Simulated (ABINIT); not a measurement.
# Al2O3 (R-3): bands and cutoff in G0W0 with ABINIT

What does each rung of G0W0 on Al2O3 (R-3) cost, and what does it buy?

Program: ABINIT 10.8.3. Level of theory: LDA and many-body steps on it, plane waves. Results are calculated unless marked as measured.

Most raw output is cut from this account.

## (1) Starting point

It takes space group R-3 (No. 148, trigonal). The conventional cell has a = 4.798 Å, b = 4.798 Å, c = 13.388 Å, α = 90.00°, β = 90.00°, γ = 120.00°. Nearest to Al lie 6 O at 1.91 Å. Al has 6 O at 1.92 Å nearest. Nearest to Al lie 6 O at 1.83 to 2.00 Å. Nearest to O lie 4 Al at 1.83 to 2.00 Å. Farther neighbours and most contacts between anions are not listed.

The cell and positions are those that the Materials Project relaxed with its own functionals (PBE, PBE+U or r2SCAN), kept fixed. This is not the form that Al2O3 usually takes at ambient conditions.

## (2) Empty states on the mesh, 4×4×4 mesh, 376 bands

This step: ABINIT 10.8.3; DFT, LDA, plane waves, norm-conserving pseudopotentials.

The sums over transitions need many empty states on a uniform mesh; this step solves for them.

run.abi

```
acell 3*1.0 Angstrom
rprim 
  2.398800013908 1.384947833785 4.462708699993
  -2.398800013908 1.384947833785 4.462708699993
  0.000000000000 -2.769895667501 4.462708700014
ntypat 2
znucl 13 8
natom 10
typat 1 1 1 1 2 2 2 2 2 2
xred 
  0.000000000000 0.000000000000 0.000000000000
  0.500000000000 0.500000000000 0.500000000000
  0.693198150000 0.693198150000 0.693198150000
  0.306801850000 0.306801850000 0.306801850000
  0.396037710000 0.107972520000 0.720361470000
  0.892027480000 0.279638530000 0.603962290000
  0.279638530000 0.603962290000 0.892027480000
  0.720361470000 0.396037710000 0.107972520000
  0.107972520000 0.720361470000 0.396037710000
  0.603962290000 0.892027480000 0.279638530000
pp_dirpath "pseudos"
pseudos "Al.upf, O.upf"
ecut 36
ngkpt 4 4 4
nshiftk 1
shiftk 0 0 0
kptopt 1
chksymbreak 0
iscf -2
irdden 1
istwfk *1
nband 376
nbdbuf 34
tolwfr 1e-09
nstep 60
prtvol 0
indata_prefix "in"
outdata_prefix "out"
tmpdata_prefix "tmp"
```

Run with:

```bash
$ OMP_NUM_THREADS=1 mpirun -n 4 abinit run.abi > log
```

Run time: 9.8 min. Hardware: 4 MPI ranks of Arm Neoverse V2, shared host; peak memory 0.86 GiB.

Numbers from this step:

```
gap                                                           : 6.033 eV
k of the valence top                                          : 0.25, 0.25, 0.25
k of the conduction bottom                                    : 0, 0, 0
least direct gap                                              : 6.045 eV
k points computed                                             : 14
lowest point of the top converged band, above the valence top : 123.4578 eV
```

On this mesh the gap is 6.033 eV.

The density comes from a self-consistent run that is not shown.

## (3) Screening, 4×4×4 mesh, 63 bands, screening to 50.3 eV

The RPA dielectric matrix is built and inverted for each q.

This step: RPA screening on LDA, plane waves, norm-conserving pseudopotentials.

Edit run.abi of step 2 so:

```diff
@@ -28,10 +28,11 @@
 chksymbreak 0
-iscf -2
-irdden 1
 istwfk *1
-nband 376
-nbdbuf 34
-tolwfr 1e-09
-nstep 60
-prtvol 0
+occopt 1
+irdwfk 1
+optdriver 3
+nband 63
+ecuteps 1.85
+inclvkb 2
+awtr 1
+symchi 1
 indata_prefix "in"
```

It took 2.4 min on 4 MPI ranks; peak memory 2 GiB.

This step gave:

```
ε∞ with local fields, on this mesh, along the program's q direction : 2.996
the same without local fields                                       : 3.152
plasma frequency                                                    : 27.28 eV
plane waves in the screening matrix                                 : 71
```

Local fields lower ε∞ by 5 %.

## (4) 63 bands, 50.3 eV

The self-energy is evaluated for the states that the input lists, and the levels follow from it, in one-shot runs by the linearised quasiparticle equation.

This step: G0W0 on LDA, plane waves, norm-conserving pseudopotentials.

Edit run.abi of step 3 so:

```diff
@@ -31,8 +31,23 @@
 irdwfk 1
-optdriver 3
+optdriver 4
 nband 63
+gwcalctyp 0
+ecutsigx 36
+symsigma 1
+nkptgw 5
+kptgw 
+  0.2500000000 0.2500000000 0.2500000000
+  0.0000000000 0.0000000000 0.0000000000
+  0.5000000000 0.0000000000 0.0000000000
+  0.5000000000 0.5000000000 0.0000000000
+  0.5000000000 0.5000000000 0.5000000000
+bdgw 
+  23 26
+  23 26
+  23 26
+  23 26
+  23 26
 ecuteps 1.85
-inclvkb 2
-awtr 1
-symchi 1
+irdscr 1
+ppmodel 1
 indata_prefix "in"
```

It took 16 s on 4 MPI ranks; peak memory 1.6 GiB.

This step gave:

| Quantity | Value |
| --- | --- |
| G0W0 gap on the mesh | 8.681 eV |
| starting gap on the mesh | 6.033 eV |
| k of the valence top | 0.25, 0.25, 0.25 |
| k of the conduction bottom | 0, 0, 0 |
| Z at the valence top | 0.824 |
| Z at the conduction bottom | 0.864 |
| least direct G0W0 gap on the computed points | 8.687 eV |

The gap on the mesh goes from 6.03 eV to 8.68 eV, a correction of +2.65 eV.

## (5) Screening, 4×4×4 mesh, 87 bands, screening to 68.6 eV

This step: RPA screening on LDA, plane waves, norm-conserving pseudopotentials.

Edit run.abi of step 4 so:

```diff
@@ -31,23 +31,8 @@
 irdwfk 1
-optdriver 4
-nband 63
-gwcalctyp 0
-ecutsigx 36
-symsigma 1
-nkptgw 5
-kptgw 
-  0.2500000000 0.2500000000 0.2500000000
-  0.0000000000 0.0000000000 0.0000000000
-  0.5000000000 0.0000000000 0.0000000000
-  0.5000000000 0.5000000000 0.0000000000
-  0.5000000000 0.5000000000 0.5000000000
-bdgw 
-  23 26
-  23 26
-  23 26
-  23 26
-  23 26
-ecuteps 1.85
-irdscr 1
-ppmodel 1
+optdriver 3
+nband 87
+ecuteps 2.52
+inclvkb 2
+awtr 1
+symchi 1
 indata_prefix "in"
```

It took 3.8 min on 4 MPI ranks; peak memory 2.3 GiB.

This step gave:

```
ε∞ with local fields, on this mesh, along the program's q direction : 3.016
the same without local fields                                       : 3.201
plasma frequency                                                    : 27.28 eV
plane waves in the screening matrix                                 : 121
```

## (6) 87 bands, 68.6 eV

This step: G0W0 on LDA, plane waves, norm-conserving pseudopotentials.

Edit run.abi of step 5 so:

```diff
@@ -31,8 +31,23 @@
 irdwfk 1
-optdriver 3
+optdriver 4
 nband 87
+gwcalctyp 0
+ecutsigx 36
+symsigma 1
+nkptgw 5
+kptgw 
+  0.2500000000 0.2500000000 0.2500000000
+  0.0000000000 0.0000000000 0.0000000000
+  0.5000000000 0.0000000000 0.0000000000
+  0.5000000000 0.5000000000 0.0000000000
+  0.5000000000 0.5000000000 0.5000000000
+bdgw 
+  23 26
+  23 26
+  23 26
+  23 26
+  23 26
 ecuteps 2.52
-inclvkb 2
-awtr 1
-symchi 1
+irdscr 1
+ppmodel 1
 indata_prefix "in"
```

Run time: 21 s. Hardware: 4 MPI ranks; peak memory 1.6 GiB; 82 s of CPU time.

Numbers from this step:

| Item | Value |
| --- | --- |
| G0W0 gap on the mesh | 8.479 eV |
| starting gap on the mesh | 6.033 eV |
| k of the valence top | 0.25, 0.25, 0.25 |
| k of the conduction bottom | 0, 0, 0 |
| Z at the valence top | 0.82 |
| Z at the conduction bottom | 0.86 |
| least direct G0W0 gap on the computed points | 8.482 eV |

Against G0W0 in ABINIT (4×4×4 mesh, 63 bands, screening to 50.3 eV, Godby-Needs plasmon pole), the gap moves by −0.202 eV.

## (7) Screening, 4×4×4 mesh, 120 bands, screening to 90.6 eV

This step: RPA screening on LDA, plane waves, norm-conserving pseudopotentials.

Edit run.abi of step 6 so:

```diff
@@ -31,23 +31,8 @@
 irdwfk 1
-optdriver 4
-nband 87
-gwcalctyp 0
-ecutsigx 36
-symsigma 1
-nkptgw 5
-kptgw 
-  0.2500000000 0.2500000000 0.2500000000
-  0.0000000000 0.0000000000 0.0000000000
-  0.5000000000 0.0000000000 0.0000000000
-  0.5000000000 0.5000000000 0.0000000000
-  0.5000000000 0.5000000000 0.5000000000
-bdgw 
-  23 26
-  23 26
-  23 26
-  23 26
-  23 26
-ecuteps 2.52
-irdscr 1
-ppmodel 1
+optdriver 3
+nband 120
+ecuteps 3.33
+inclvkb 2
+awtr 1
+symchi 1
 indata_prefix "in"
```

Elapsed: 5.8 min, on 4 MPI ranks; peak memory 2.7 GiB.

Numbers from this step:

```
ε∞ with local fields, on this mesh, along the program's q direction : 3.015
the same without local fields                                       : 3.223
plasma frequency                                                    : 27.28 eV
plane waves in the screening matrix                                 : 175
```

## (8) 120 bands, 90.6 eV

This step: G0W0 on LDA, plane waves, norm-conserving pseudopotentials.

Edit run.abi of step 7 so:

```diff
@@ -31,8 +31,23 @@
 irdwfk 1
-optdriver 3
+optdriver 4
 nband 120
+gwcalctyp 0
+ecutsigx 36
+symsigma 1
+nkptgw 5
+kptgw 
+  0.2500000000 0.2500000000 0.2500000000
+  0.0000000000 0.0000000000 0.0000000000
+  0.5000000000 0.0000000000 0.0000000000
+  0.5000000000 0.5000000000 0.0000000000
+  0.5000000000 0.5000000000 0.5000000000
+bdgw 
+  23 26
+  23 26
+  23 26
+  23 26
+  23 26
 ecuteps 3.33
-inclvkb 2
-awtr 1
-symchi 1
+irdscr 1
+ppmodel 1
 indata_prefix "in"
```

Run time: 34 s. Hardware: 4 MPI ranks; peak memory 1.9 GiB.

This step gave:

* G0W0 gap on the mesh: 8.46 eV
* starting gap on the mesh: 6.033 eV
* k of the valence top: 0.25, 0.25, 0.25
* k of the conduction bottom: 0, 0, 0
* least direct G0W0 gap on the computed points: 8.467 eV

Against G0W0 in ABINIT (4×4×4 mesh, 87 bands, screening to 68.6 eV, Godby-Needs plasmon pole), the gap moves by −0.019 eV.

## (9) Screening, 4×4×4 mesh, 171 bands, screening to 120.8 eV

This step: RPA screening on LDA, plane waves, norm-conserving pseudopotentials.

Edit run.abi of step 8 so:

```diff
@@ -31,23 +31,8 @@
 irdwfk 1
-optdriver 4
-nband 120
-gwcalctyp 0
-ecutsigx 36
-symsigma 1
-nkptgw 5
-kptgw 
-  0.2500000000 0.2500000000 0.2500000000
-  0.0000000000 0.0000000000 0.0000000000
-  0.5000000000 0.0000000000 0.0000000000
-  0.5000000000 0.5000000000 0.0000000000
-  0.5000000000 0.5000000000 0.5000000000
-bdgw 
-  23 26
-  23 26
-  23 26
-  23 26
-  23 26
-ecuteps 3.33
-irdscr 1
-ppmodel 1
+optdriver 3
+nband 171
+ecuteps 4.44
+inclvkb 2
+awtr 1
+symchi 1
 indata_prefix "in"
```

It took 12 min on 4 MPI ranks; peak memory 4.2 GiB; 49 min of CPU time.

Numbers from this step:

```yaml
eps_infinity_with_local_fields_on_this_mesh_along_the_program_s_q_direction: 2.981
the_same_without_local_fields: 3.235
plasma_frequency: 27.28 eV
plane_waves_in_the_screening_matrix: 283
```

## (10) 171 bands, 120.8 eV

This step: G0W0 on LDA, plane waves, norm-conserving pseudopotentials.

Edit run.abi of step 9 so:

```diff
@@ -31,8 +31,23 @@
 irdwfk 1
-optdriver 3
+optdriver 4
 nband 171
+gwcalctyp 0
+ecutsigx 36
+symsigma 1
+nkptgw 5
+kptgw 
+  0.2500000000 0.2500000000 0.2500000000
+  0.0000000000 0.0000000000 0.0000000000
+  0.5000000000 0.0000000000 0.0000000000
+  0.5000000000 0.5000000000 0.0000000000
+  0.5000000000 0.5000000000 0.5000000000
+bdgw 
+  23 26
+  23 26
+  23 26
+  23 26
+  23 26
 ecuteps 4.44
-inclvkb 2
-awtr 1
-symchi 1
+irdscr 1
+ppmodel 1
 indata_prefix "in"
```

Run time: 89 s. Hardware: 4 MPI ranks; peak memory 3.2 GiB; 5.9 min of CPU time.

This step gave:

```yaml
g0w0_gap_on_the_mesh: 8.542 eV
starting_gap_on_the_mesh: 6.033 eV
k_of_the_valence_top: 0.25, 0.25, 0.25
k_of_the_conduction_bottom: 0, 0, 0
least_direct_g0w0_gap_on_the_computed_points: 8.548 eV
```

Against G0W0 in ABINIT (4×4×4 mesh, 120 bands, screening to 90.6 eV, Godby-Needs plasmon pole), the gap moves by +0.082 eV.

## (11) Screening, 4×4×4 mesh, 243 bands, screening to 157 eV

This step: RPA screening on LDA, plane waves, norm-conserving pseudopotentials.

Edit run.abi of step 10 so:

```diff
@@ -31,23 +31,8 @@
 irdwfk 1
-optdriver 4
-nband 171
-gwcalctyp 0
-ecutsigx 36
-symsigma 1
-nkptgw 5
-kptgw 
-  0.2500000000 0.2500000000 0.2500000000
-  0.0000000000 0.0000000000 0.0000000000
-  0.5000000000 0.0000000000 0.0000000000
-  0.5000000000 0.5000000000 0.0000000000
-  0.5000000000 0.5000000000 0.5000000000
-bdgw 
-  23 26
-  23 26
-  23 26
-  23 26
-  23 26
-ecuteps 4.44
-irdscr 1
-ppmodel 1
+optdriver 3
+nband 243
+ecuteps 5.77
+inclvkb 2
+awtr 1
+symchi 1
 indata_prefix "in"
```

Wall time 21 min (4 MPI ranks); peak memory 5.2 GiB; 85 min of CPU time.

This step gave:

```yaml
eps_infinity_with_local_fields_on_this_mesh_along_the_program_s_q_direction: 2.973
the_same_without_local_fields: 3.240
plasma_frequency: 27.28 eV
plane_waves_in_the_screening_matrix: 399
```

## (12) 243 bands, 157 eV

This step: G0W0 on LDA, plane waves, norm-conserving pseudopotentials.

Edit run.abi of step 11 so:

```diff
@@ -31,8 +31,23 @@
 irdwfk 1
-optdriver 3
+optdriver 4
 nband 243
+gwcalctyp 0
+ecutsigx 36
+symsigma 1
+nkptgw 5
+kptgw 
+  0.2500000000 0.2500000000 0.2500000000
+  0.0000000000 0.0000000000 0.0000000000
+  0.5000000000 0.0000000000 0.0000000000
+  0.5000000000 0.5000000000 0.0000000000
+  0.5000000000 0.5000000000 0.5000000000
+bdgw 
+  23 26
+  23 26
+  23 26
+  23 26
+  23 26
 ecuteps 5.77
-inclvkb 2
-awtr 1
-symchi 1
+irdscr 1
+ppmodel 1
 indata_prefix "in"
```

Run time: 3.4 min. Hardware: 4 MPI ranks; peak memory 4.6 GiB; 14 min of CPU time.

This step gave:

* G0W0 gap on the mesh: 8.61 eV
* starting gap on the mesh: 6.033 eV
* k of the valence top: 0.25, 0.25, 0.25
* k of the conduction bottom: 0, 0, 0
* least direct G0W0 gap on the computed points: 8.617 eV

Against G0W0 in ABINIT (4×4×4 mesh, 171 bands, screening to 120.8 eV, Godby-Needs plasmon pole), the gap moves by +0.068 eV.

## (13) Side by side

Times are wall times on 4 MPI ranks of Arm Neoverse V2, shared host, good to a factor of about two. A run's time includes the screening step that it read.

| run | mesh | bands | screening cutoff (eV) | DFT gap (eV) | gap on the mesh (eV) | direct (eV) | ε∞ used | time |
| --- | --- | --- | --- | --- | --- | --- | --- | --- |
| 63 bands, 50.3 eV | 4×4×4 | 63 | 50.3 | 6.033 | 8.681 | 8.687 | 3.00 | 2.6 min |
| 87 bands, 68.6 eV | 4×4×4 | 87 | 68.6 | 6.033 | 8.479 | 8.482 | 3.02 | 4.1 min |
| 120 bands, 90.6 eV | 4×4×4 | 120 | 90.6 | 6.033 | 8.460 | 8.467 | 3.01 | 6.4 min |
| 171 bands, 120.8 eV | 4×4×4 | 171 | 120.8 | 6.033 | 8.542 | 8.548 | 2.98 | 14 min |
| 243 bands, 157 eV | 4×4×4 | 243 | 157 | 6.033 | 8.610 | 8.617 | 2.97 | 25 min |

## (14) Outcome

```json
{
 "63 bands, 50.3 eV": "8.681 eV",
 "87 bands, 68.6 eV": "8.479 eV",
 "120 bands, 90.6 eV": "8.460 eV",
 "171 bands, 120.8 eV": "8.542 eV",
 "243 bands, 157 eV": "8.610 eV",
 "known limits": "not at the basis limit"
}
```

What this shows: From the first rung to the last the gap moves by −0.07 eV for 9.4 times the time.

[Paths, hosts, dates, memory and timing lines, banners, echoed tables and standing remarks are left out of the program output.]

[Logs are printed without paths, hosts, clocks, repeated set-up lines and the standing remarks that a program may print on its own settings, such as how far it seeks lower states.]

[Runs of the session that timed out or met a known fault of the program may be left out.]

[Hosts, paths, dates, database ids (printed as entryN), source tags and the programs' standing remarks are cut or masked in the printed files.]

[G0W0 gaps are taken among the corrected bands and points alone; a level outside them can change the order at an edge.]

[Where the unnamed code stands beside ABINIT at settings called matched, ABINIT's density can come from a denser mesh and the files from another edition; pairs whose starting gaps differed by over 0.03 eV were left out, so agreement reads better than it is.]
